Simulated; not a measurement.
## LiMg (P4/mmm): heat capacity C_V against temperature, fitted and tested on a withheld row

System: LiMg (P4/mmm), 1 Li and 1 Mg in the cell. Cell as run: a = 3.414, b = 3.414, c = 3.413 Å, angles 90.0, 90.0, 90.0°, 2 atoms. From the study “Lattice dynamics of LiMg (P4/mmm)”.

Method: DFT PBEsol, scalar-relativistic, plane waves, PAW. Settings shared by all rows: cutoff 420 eV, 12×12×12 k-mesh, 4×4×4 q-mesh, Methfessel-Paxton occupations, smearing width 0.15 eV. The program's warnings: eigensolver not converged. The phonon runs are without spin polarisation, although the cell has an odd electron count. A phonon run warned that its eigensolver left some bands unconverged in a pass. These are harmonic frequencies at zero temperature: anharmonic shifts, linewidths and thermal expansion are left out.

Harmonic thermodynamic functions per atom, from the density of states. Interpolated from a 4×4×4 q mesh.

The table, with one value held back:

```
temperature (K)  heat capacity C_V (J/mol-atom/K)
              0                              0.00
             50                              4.64
            100                             12.30
            200                             19.97
            300                             22.48
            400                             23.50
            500                             24.00
            600                             24.28
            700                             24.45
            800                             24.57
            900                             24.64
           1000                                 ?
```

Choose a law, fit it, and give the withheld heat capacity C_V (temperature = 1000 K).

**Law.** At high temperature the harmonic heat capacity approaches 3R as C_V = 3R (1 − Θ²/20T² + b/T⁴), a parabola in 1/T², with Θ the second-moment Debye temperature. Only rows above 0.85 × 3R are used. In symbols, C_V = c0 + c1 w + c2 w², w = 10⁴/T², with heat capacity C_V in J/mol-atom/K.

**Fit.** Least squares on 7 rows gives c0 = 24.9381, c1 = -24.1796 and c2 = 18.5252.

```
temperature (K)         w  computed     fit  computed − fit
            300   0.11111     22.48  22.480           0.000
            400    0.0625     23.50  23.499           0.001
            500      0.04     24.00  24.001          -0.001
            600  0.027778     24.28  24.281          -0.001
            700  0.020408     24.45  24.452          -0.002
            800  0.015625     24.57  24.565           0.005
            900  0.012346     24.64  24.642          -0.002
```

The intercept, 24.94, stands against 3R = 24.94 J/(mol K). From the linear term, Θ = √(−20 × 10⁴ c1 / c0) = 440 K.

**Prediction.** At temperature = 1000 K, w = 0.01, so the law predicts 24.698 J/mol-atom/K. The computed value is 24.70 J/mol-atom/K, within one unit of its last digit of the prediction. The row lies beyond the fitted rows, so this is an extrapolation. The miss is of the size of the rounding of the printed values.

Measured cost: 4.3 min on 4 threads of Arm Neoverse V2, shared host (DFPT phonons, PBEsol, LiMg, 2 atoms, k-mesh 12×12×12, cutoff 420 eV, q-mesh 4×4×4).

[Logs are printed without paths, hosts, clocks, repeated set-up lines and the standing remarks that a program may print on its own settings, such as how far it seeks lower states.]

[Hosts, paths, dates, database ids (printed as entryN), source tags and the programs' standing remarks are cut or masked in the printed files.]
